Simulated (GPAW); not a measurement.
# Angle-resolved view of the (100) face of fcc Sr (6-atom slab), part 2 of 4

Aim: the bands that angle-resolved photoemission would see on the (100) face of fcc Sr (6-atom slab), and the vacuum level.

GPAW 26.7.0; DFT, PBEsol, PAW datasets of GPAW, plane waves, scalar-relativistic.

So far, gap on the k-mesh (eV): step 2 (the crystal that the slab is cut from) 0.0506.

## (3) Relaxation

System of this step: Sr. The cell holds 6 atoms: 6 Sr. Cell: a = 4.303 Å, b = 6.085 Å, c = 28.212 Å, α = 90.0°, β = 90.0°, γ = 135.0°. It derives from Sr. How the cell was made: stoichiometric; both faces alike. Regions: L1, 1 atom (1 Sr); L2, 1 atom (1 Sr); L3, 1 atom (1 Sr); rest, 3 atoms (3 Sr). Vacuum lies along c.

The cut or typed positions aren't at rest, and spectra shift with geometry, so the relaxation comes first. 2 atoms are held to stand for the bulk.

run.py reads:

```python
import json
import numpy as np
from ase import Atoms
from ase.parallel import paropen
from gpaw import GPAW, PW, FermiDirac, Mixer, MixerDif, setup_paths
from ase.constraints import FixAtoms
from ase.optimize import BFGS

setup_paths.insert(0, '.')
atoms = Atoms(['Sr', 'Sr', 'Sr', 'Sr', 'Sr', 'Sr'],
              cell=[[4.302533, 0.0, 0.0], [-4.302533, 4.302533, 0.0], [0.0, 0.0, 28.21175]],
              scaled_positions=[[1.0, 1.0, 0.7696], [1.0, 0.5, 0.66176], [1.0, 1.0, 0.55392], [1.0, 0.5, 0.44608], [1.0, 1.0, 0.33824], [1.0, 0.5, 0.2304]],
              pbc=(True, True, True))
params = dict(mode=PW(420),
              xc='PBEsol',
              kpts={'size': (10, 10, 1), 'gamma': True},
              occupations=FermiDirac(0.05),
              nbands=-8,
              maxiter=200,
              txt='gs.txt',
              mixer=Mixer(0.05, 8, 80))
atoms.set_constraint(FixAtoms([2, 3]))
atoms.calc = calc = GPAW(**params)
opt = BFGS(atoms, trajectory='relax.traj', logfile='relax.log')
done = opt.run(fmax=0.03, steps=45)
atoms.get_potential_energy()
ef = calc.get_fermi_level()
nk, ns = len(calc.get_ibz_k_points()), calc.get_number_of_spins()
out = dict(free=atoms.get_potential_energy(force_consistent=True), ef=ef, nel=calc.get_number_of_electrons(), cell=atoms.cell[:], frac=atoms.get_scaled_positions(wrap=False),
           eig=[[calc.get_eigenvalues(k, s) for k in range(nk)] for s in range(ns)], forces=atoms.get_forces(apply_constraint=False), done=bool(done))
out['v'] = calc.get_electrostatic_potential().mean(axis=(0, 1))
with paropen('out.json', 'w') as f:
    json.dump(out, f, default=lambda a: a.tolist())
```

The run is started by

```bash
gpaw-setup -f PBEsol Sr > setup.log
OMP_NUM_THREADS=1 mpirun -n 4 gpaw python run.py > run.log
```

What it wrote:

```text
__  _  _
 | _ |_)|_||  |
 |__||  | ||/\| - 26.7.0

units:  Angstrom and eV
cores:  4
OpenMP: True

Versions:

Paths:

Git-hashes:

OMP_NUM_THREADS: 1

Environment variables:
  GPAW_CPUPY:          False
  GPAW_DEBUG:          False
  GPAW_MPI_BACKEND:    cgpaw
  GPAW_MPI_OPTIONS:    None
  GPAW_NO_C_EXTENSION: False
  GPAW_NO_GPU_MPI:     False
  GPAW_TRACE:          False
  GPAW_USE_GPUS:       False

Input parameters:
  mode=PW(ecut=420.0),
  kpts=MonkhorstPack(size=(10, 10, 1), gamma=True),
  maxiter=200,
  mixer=Pulay(name='pulay', nmaxold=8, beta=0.05, weight=80, sigma=0.015, g_ss=None),
  nbands=-8,
  occupations=Occupations(name='fermi-dirac', width=0.05, fixmagmom=False),
  xc=XC(name='PBEsol')

Diagonalizing LCAO Hamiltonian
Converting LCAO to pw mode

         Sr

            Sr

         Sr

            Sr

         Sr

            Sr

Atoms  # Å, Bohr magnetons
|   | symbol |        x |        y |         z |    initial magnetic moments |
|---|--------|----------|----------|-----------|-----------------------------|
| 0 |     Sr | 0.000000 | 4.302533 | 21.711763 | ( 0.0000,  0.0000,  0.0000) |
| 1 |     Sr | 2.151267 | 2.151267 | 18.669408 | ( 0.0000,  0.0000,  0.0000) |
| 2 |     Sr | 0.000000 | 4.302533 | 15.627053 | ( 0.0000,  0.0000,  0.0000) |
| 3 |     Sr | 2.151267 | 2.151267 | 12.584697 | ( 0.0000,  0.0000,  0.0000) |
| 4 |     Sr | 0.000000 | 4.302533 |  9.542342 | ( 0.0000,  0.0000,  0.0000) |
| 5 |     Sr | 2.151267 | 2.151267 |  6.499987 | ( 0.0000,  0.0000,  0.0000) |

Unit cell  # Å
| periodic |         x |        y |         z |   lengths |     angles |
|----------|-----------|----------|-----------|-----------|------------|
|      yes |  4.302533 | 0.000000 |  0.000000 |  4.302533 |  90.000000 |
|      yes | -4.302533 | 4.302533 |  0.000000 |  6.084701 |  90.000000 |
|      yes |  0.000000 | 0.000000 | 28.211750 | 28.211750 | 135.000000 |

Number of symmetries: 4
Symmetry operations  # r_c * U_cc + t_c -> r_c
|   | kind |            matrix            |
|---|------|------------------------------|
| 0 |  σ   |  1, 1, 0,  0,-1, 0,  0, 0, 1 |
| 1 |  E   |  1, 0, 0,  0, 1, 0,  0, 0, 1 |
| 2 |  C2  | -1, 0, 0,  0,-1, 0,  0, 0, 1 |
| 3 |  σ   | -1,-1, 0,  0, 1, 0,  0, 0, 1 |

BZ-sampling:
  Number of BZ points: 100
  Number of IBZ points: 31

  Monkhorst-Pack size: [10, 10, 1]
  Monkhorst-Pack shift: [0.05, 0.05, 0.0]

K-points  # in reciprocal-cell coordinates
|     |                                coordinates |     weight |
|-----|--------------------------------------------|------------|
|   0 | (  0.00000000,   0.00000000,   0.00000000) | 0.01000000 |
|   1 | (  0.10000000,  -0.20000000,   0.00000000) | 0.02000000 |
|   2 | (  0.10000000,  -0.10000000,   0.00000000) | 0.04000000 |
|   3 | (  0.10000000,   0.00000000,   0.00000000) | 0.02000000 |
|   4 | (  0.20000000,  -0.40000000,   0.00000000) | 0.02000000 |
|   5 | (  0.20000000,  -0.30000000,   0.00000000) | 0.04000000 |
|   6 | (  0.20000000,  -0.20000000,   0.00000000) | 0.04000000 |
|   7 | (  0.20000000,  -0.10000000,   0.00000000) | 0.04000000 |
|   8 | (  0.20000000,   0.00000000,   0.00000000) | 0.02000000 |
|   9 | (  0.30000000,  -0.40000000,   0.00000000) | 0.04000000 |
| ... |                                            |            |
|  30 | (  0.50000000,   0.50000000,   0.00000000) | 0.02000000 |

Plane wave coefficients: 10270
Cutoff: 420.0 eV

Spin-components: 1 (collinear spins)
Bands:           38
Projectors:      30
Spin-degeneracy: 2
Datatype:        complex128

  Storage: CPU
  Wave functions: 191_175_264 bytes (47_793_816 per core)
  Projectors: 100_618_560 bytes (25_154_640 per core)

Parallelization:
  kpt:    4
  domain: 1
  band:   1

Density:
  Valence electrons: 60.0
  Components: 1
  Grid points: [ 30  30 135]
  Charge: 0.0  # |e|

Potential:
  Grid points: [ 30  30 135]

species:
  Sr:
    name:    Strontium
    Z:       38.0
    valence: 10
    core:    28
    charge:  0.0  # [|e|]
    compensation charges:
      type: gauss
      rc: 0.40  # [Å]
      lmax: 2
    cutoffs:
      filter: 2.39  # [Å]
      core: 1.85  # [Å]
    projectors
    | kind |    occ | energy [eV] | rcut [Å] |
    |------|--------|-------------|----------|
    |   4s |  2.000 |     -40.857 |    1.291 |
    |   5s |  2.000 |      -3.535 |    1.291 |
    |   4p |  6.000 |     -22.811 |    1.291 |
    |    p |        |       4.401 |    1.291 |
    |    d |        |       0.000 |    1.254 |

    Using partial waves for Sr as LCAO basis

Reference energy: -518667.513870  # eV

eigensolver:
  PPCG
  Converge bands: occupied
  niter=2

density mixing:
  Pulay-Mixer
  Linear mixing parameters: 0.05
  Old densities: 8
  Fourier metric: weight=80, sigma=0.015

occupation numbers:
  Fermi-Dirac:
    width: 0.0500  # eV

poisson solver:
  ecut: 3360.0  # eV

xc functional:
  name: PBEsol with 2 nearest neighbor stencil

Initialization done in: 4.966 s

convergence criteria:
- Maximum [total energy] change in last 3 cyles: 0.0005 eV / valence electron
- Maximum integral of absolute [dens]ity change: 0.0001 electrons / valence electron
- Maximum integral of absolute [eigenst]ate change: 4e-08 eV^2 / valence electron
maximum number of iterations: 200

SCF iterations
|iter     |     time |      energy | eigst |  dens |
|---------|----------|-------------|-------|-------|
|iter:   1|       0s |   -8.959571 | +0.48 |       |
|iter:   2|       5s |  -10.275823 | -0.85 | -1.46 |
|iter:   3|      11s |  -10.551039 | -1.72 | -1.47 |
|iter:   4|      20s |  -10.350273 | -2.00 | -1.44 |
|iter:   5|      28s |  -10.299844 | -2.40 | -1.53 |
|iter:   6|      37s |  -10.293140 | -3.01 | -1.57 |
|iter:   7|      46s |  -10.268383 | -3.24 | -1.59 |
|iter:   8|      51s |  -10.272709c| -3.69 | -1.66 |
|iter:   9|      57s |  -10.274233c| -3.31 | -1.66 |
|iter:  10|      63s |  -10.247443c| -3.33 | -1.80 |
|iter:  11|      70s |  -10.256273c| -3.63 | -2.12 |
|iter:  12|      76s |  -10.244657c| -3.89 | -2.05 |
|iter:  13|      81s |  -10.240657c| -4.45 | -2.19 |
|iter:  14|      88s |  -10.239719c| -4.54 | -2.35 |
|iter:  15|      93s |  -10.239811c| -4.83 | -2.45 |
|iter:  16|     100s |  -10.239989c| -5.27 | -2.57 |
|iter:  17|     105s |  -10.240510c| -5.66 | -2.62 |
|iter:  18|     110s |  -10.240898c| -5.77 | -2.72 |
|iter:  19|     115s |  -10.241036c| -6.08 | -3.02 |
|iter:  20|     122s |  -10.241051c| -6.45 | -3.34 |
|iter:  21|     130s |  -10.241039c| -6.90 | -3.50 |
|iter:  22|     136s |  -10.241038c| -7.04 | -3.69 |
|iter:  23|     141s |  -10.241035c| -7.89c| -3.89 |
[...]
|---------|----------|-------------|-------|-------|
|iter:   1|     546s |  -10.307926 | -2.24 |       |
|iter:   2|     554s |  -10.290392 | -3.50 | -2.03 |
[...]
|iter:  11|     603s |  -10.275889c| -7.96c| -3.64 |
[...]
|iter:  13|     610s |  -10.275889c| -7.95c| -4.31c|

Converged in 13 steps
SCF loop duration: 71.867 s (5.528 s/step)
Energy contributions relative to reference atoms: (reference = -518667.513870)

Energy contributions:
  Kinetic:         -10.855485
  Coulomb:          19.055794
  Zero:             -0.894284
  External:          0.000000
  Xc:              -17.546207
  Entropy:          -0.071415
  Spinorbit:         0.000000
  ----------------------------
  Free energy:     -10.311596
  Extrapolated:    -10.275889

dipole moment: (-50.795081, -50.794822, 0.001609)  # |e|*Ang

Fermi level: 1.354
Eigenvalues  # (at kpt = [0.000, 0.000, 0.000])
| band index |      eig [eV] | occ [0-2] |
|------------|---------------|-----------|
[...]
|        ... |               |           |
[...]
No gap
No difference between direct/indirect transitions

Forces  # eV/Ang
|        x |        y |        z |
|----------|----------|----------|
[...]
Force computation time: 0.363  # s

[...]
Sr

            Sr

Atoms  # Å, Bohr magnetons
|   | symbol |        x |        y |         z |    initial magnetic moments |
|---|--------|----------|----------|-----------|-----------------------------|
[...]
| 4 |     Sr | 0.000000 | 4.302533 |  9.639379 | ( 0.0000,  0.0000,  0.0000) |
| 5 |     Sr | 2.151267 | 2.151267 |  6.794164 | ( 0.0000,  0.0000,  0.0000) |

Unit cell  # Å
| periodic |         x |        y |         z |   lengths |     angles |
|----------|-----------|----------|-----------|-----------|------------|
|      yes |  4.302533 | 0.000000 |  0.000000 |  4.302533 |  90.000000 |
|      yes | -4.302533 | 4.302533 |  0.000000 |  6.084701 |  90.000000 |
|      yes |  0.000000 | 0.000000 | 28.211750 | 28.211750 | 135.000000 |

Initialization done in: 0.851 s

convergence criteria:
- Maximum [total energy] change in last 3 cyles: 0.0005 eV / valence electron
- Maximum integral of absolute [dens]ity change: 0.0001 electrons / valence electron
- Maximum integral of absolute [eigenst]ate change: 4e-08 eV^2 / valence electron
maximum number of iterations: 200

SCF iterations
|iter     |     time |      energy | eigst |  dens |
|---------|----------|-------------|-------|-------|
|iter:   1|     615s |  -10.442304 | -1.69 |       |
|iter:   2|     620s |  -10.345931 | -2.77 | -1.67 |
|iter:   3|     625s |  -10.296672 | -3.57 | -1.82 |
|iter:   4|     630s |  -10.285848 | -3.37 | -2.14 |
[...]
|iter:  12|     669s |  -10.283524c| -7.09 | -3.80 |
|iter:  13|     671s |  -10.283523c| -7.62c| -4.08c|

Converged in 13 steps
SCF loop duration: 59.820 s (4.602 s/step)
Energy contributions relative to reference atoms: (reference = -518667.513870)

Energy contributions:
  Kinetic:          -9.629333
  Coulomb:          18.217794
  Zero:             -0.906385
  External:          0.000000
  Xc:              -17.930307
  Entropy:          -0.070586
  Spinorbit:         0.000000
  ----------------------------
  Free energy:     -10.318817
  Extrapolated:    -10.283523

dipole moment: (-50.794429, -50.794210, 0.001350)  # |e|*Ang

Fermi level: 1.351
Eigenvalues  # (at kpt = [0.000, 0.000, 0.000])
| band index |      eig [eV] | occ [0-2] |
|------------|---------------|-----------|
[...]
|        ... |               |           |
[...]
No gap
No difference between direct/indirect transitions

Forces  # eV/Ang
|        x |        y |        z |
|----------|----------|----------|
[...]
|  0.00000 |  0.00000 |  0.04216 |  # Sr   4
|  0.00000 |  0.00000 | -0.01061 |  # Sr   5

Force computation time: 0.414  # s

         Sr

            Sr

         Sr

            Sr

         Sr

            Sr

Atoms  # Å, Bohr magnetons
|   | symbol |        x |        y |         z |    initial magnetic moments |
|---|--------|----------|----------|-----------|-----------------------------|
| 0 |     Sr | 0.000000 | 4.302533 | 21.388679 | ( 0.0000,  0.0000,  0.0000) |
| 1 |     Sr | 2.151267 | 2.151267 | 18.541176 | ( 0.0000,  0.0000,  0.0000) |
| 2 |     Sr | 0.000000 | 4.302533 | 15.627053 | ( 0.0000,  0.0000,  0.0000) |
| 3 |     Sr | 2.151267 | 2.151267 | 12.584697 | ( 0.0000,  0.0000,  0.0000) |
| 4 |     Sr | 0.000000 | 4.302533 |  9.669671 | ( 0.0000,  0.0000,  0.0000) |
| 5 |     Sr | 2.151267 | 2.151267 |  6.824176 | ( 0.0000,  0.0000,  0.0000) |

Unit cell  # Å
| periodic |         x |        y |         z |   lengths |     angles |
|----------|-----------|----------|-----------|-----------|------------|
|      yes |  4.302533 | 0.000000 |  0.000000 |  4.302533 |  90.000000 |
|      yes | -4.302533 | 4.302533 |  0.000000 |  6.084701 |  90.000000 |
|      yes |  0.000000 | 0.000000 | 28.211750 | 28.211750 | 135.000000 |

Initialization done in: 0.853 s

convergence criteria:
- Maximum [total energy] change in last 3 cyles: 0.0005 eV / valence electron
- Maximum integral of absolute [dens]ity change: 0.0001 electrons / valence electron
- Maximum integral of absolute [eigenst]ate change: 4e-08 eV^2 / valence electron
maximum number of iterations: 200

SCF iterations
|iter     |     time |      energy | eigst |  dens |
|---------|----------|-------------|-------|-------|
|iter:   1|     677s |  -10.321047 | -2.42 |       |
|iter:   2|     681s |  -10.297074 | -3.39 | -1.97 |
|iter:   3|     686s |  -10.287008 | -4.11 | -2.19 |
|iter:   4|     691s |  -10.286367c| -5.37 | -2.65 |
|iter:   5|     696s |  -10.285740c| -4.77 | -2.76 |
|iter:   6|     701s |  -10.285743c| -5.65 | -3.09 |
|iter:   7|     707s |  -10.285687c| -5.22 | -3.14 |
|iter:   8|     712s |  -10.285668c| -6.56 | -3.45 |
|iter:   9|     716s |  -10.285667c| -7.29 | -3.57 |
|iter:  10|     722s |  -10.285673c| -7.15 | -3.69 |
|iter:  11|     727s |  -10.285671c| -7.55c| -4.01c|

Converged in 11 steps
SCF loop duration: 55.002 s (5.000 s/step)
Energy contributions relative to reference atoms: (reference = -518667.513870)

Energy contributions:
  Kinetic:          -9.314365
  Coulomb:          18.001223
  Zero:             -0.908549
  External:          0.000000
  Xc:              -18.028839
  Entropy:          -0.070280
  Spinorbit:         0.000000
  ----------------------------
  Free energy:     -10.320811
  Extrapolated:    -10.285671

dipole moment: (-50.794291, -50.793716, 0.003673)  # |e|*Ang

Fermi level: 1.350
Eigenvalues  # (at kpt = [0.000, 0.000, 0.000])
| band index |      eig [eV] | occ [0-2] |
|------------|---------------|-----------|
[...]
|        ... |               |           |
[...]
|         30 |         1.678 |     0.003 |
|         31 |         1.799 |     0.000 |
|         32 |         1.831 |     0.000 |
|         33 |         1.846 |     0.000 |
|         34 |         2.143 |     0.000 |
|         35 |         2.598 |     0.000 |
|         36 |         2.646 |     0.000 |
|         37 |         3.164 |     0.000 |

No gap
No difference between direct/indirect transitions

Forces  # eV/Ang
|        x |        y |        z |
|----------|----------|----------|
|  0.00000 |  0.00000 |  0.01115 |  # Sr   0
|  0.00000 |  0.00000 | -0.01512 |  # Sr   1
|  0.00000 |  0.00000 | -0.08006 |  # Sr   2
|  0.00000 |  0.00000 |  0.07885 |  # Sr   3
| -0.00000 |  0.00000 |  0.01862 |  # Sr   4
| -0.00000 | -0.00000 | -0.01335 |  # Sr   5

Force computation time: 0.451  # s

timing:  # [seconds]
  Total:  737.818  # ━━━━━━━━━━━━━━━━━━━━━━━━━━━━━━━━━━━━━━━━━━━━━━━━━━━━━━━━
  Init:     4.373  # ╸
  SCF:    716.834  # ━━━━━━━━━━━━━━━━━━━━━━━━━━━━━━━━━━━━━━━━━━━━━━━━━━━━━━╸
  Forces:   4.914  # ╸
  Move:    10.588  # ━

Max RSS: 386.887  # MiB
```

Run time: 12 min. Hardware: 4 MPI ranks of Intel Xeon Platinum 8488C (Sapphire Rapids), shared host; 49 min of CPU time.

Step by step:

| step | energy less that of the first step (eV) | largest force (eV/Å) |
| --- | --- | --- |
| 1 | 0.0000 | 0.1526 |
| 2 | -0.0007 | 0.1391 |
| 3 | -0.0080 | 0.1129 |
| 4 | -0.0183 | 0.0887 |
| 5 | -0.0184 | 0.0772 |
| 6 | -0.0190 | 0.0746 |
| 7 | -0.0227 | 0.1071 |
| 8 | -0.0274 | 0.0709 |
| 9 | -0.0349 | 0.0397 |
| 10 | -0.0425 | 0.0422 |
| 11 | -0.0446 | 0.0186 |

The atoms that moved most (Å):

| atom | dx | dy | dz | length |
| --- | --- | --- | --- | --- |
| Sr6 | 0.000 | 0.000 | 0.324 | 0.324 |
| Sr1 | 0.000 | 0.000 | -0.323 | 0.323 |
| Sr2 | 0.000 | 0.000 | -0.128 | 0.128 |
| Sr5 | 0.000 | 0.000 | 0.127 | 0.127 |

Final coordinates:

```
Sr
1.0
     4.30253    0.00000    0.00000
    -4.30253    4.30253    0.00000
     0.00000    0.00000   28.21175
Sr
6
Direct
  0.00000 0.00000 0.75815
  0.00000 0.50000 0.65721
  0.00000 0.00000 0.55392
  0.00000 0.50000 0.44608
  0.00000 0.00000 0.34275
  0.00000 0.50000 0.24189
```

Numbers from this step:

```yaml
free_energy: -10.32 eV
fermi_energy: 1.350 eV
work_function_upper_face: 2.545 eV
work_function_lower_face: 2.545 eV
```

The relaxation ends 7.4 meV an atom lower, with a reported largest force of 0.019 eV/Å.

[end of part 2 of 4]

[Logs are printed without paths, hosts, clocks, repeated set-up lines and the standing remarks that a program may print on its own settings, such as how far it seeks lower states.]

[Hosts, paths, dates, database ids (printed as entryN), source tags and the programs' standing remarks are cut or masked in the printed files.]

[Maps of the electrostatic potential energy from the unnamed code leave out the sawtooth potential of an applied field or a dipole correction, so their vacuum need not be flat; work functions include it.]
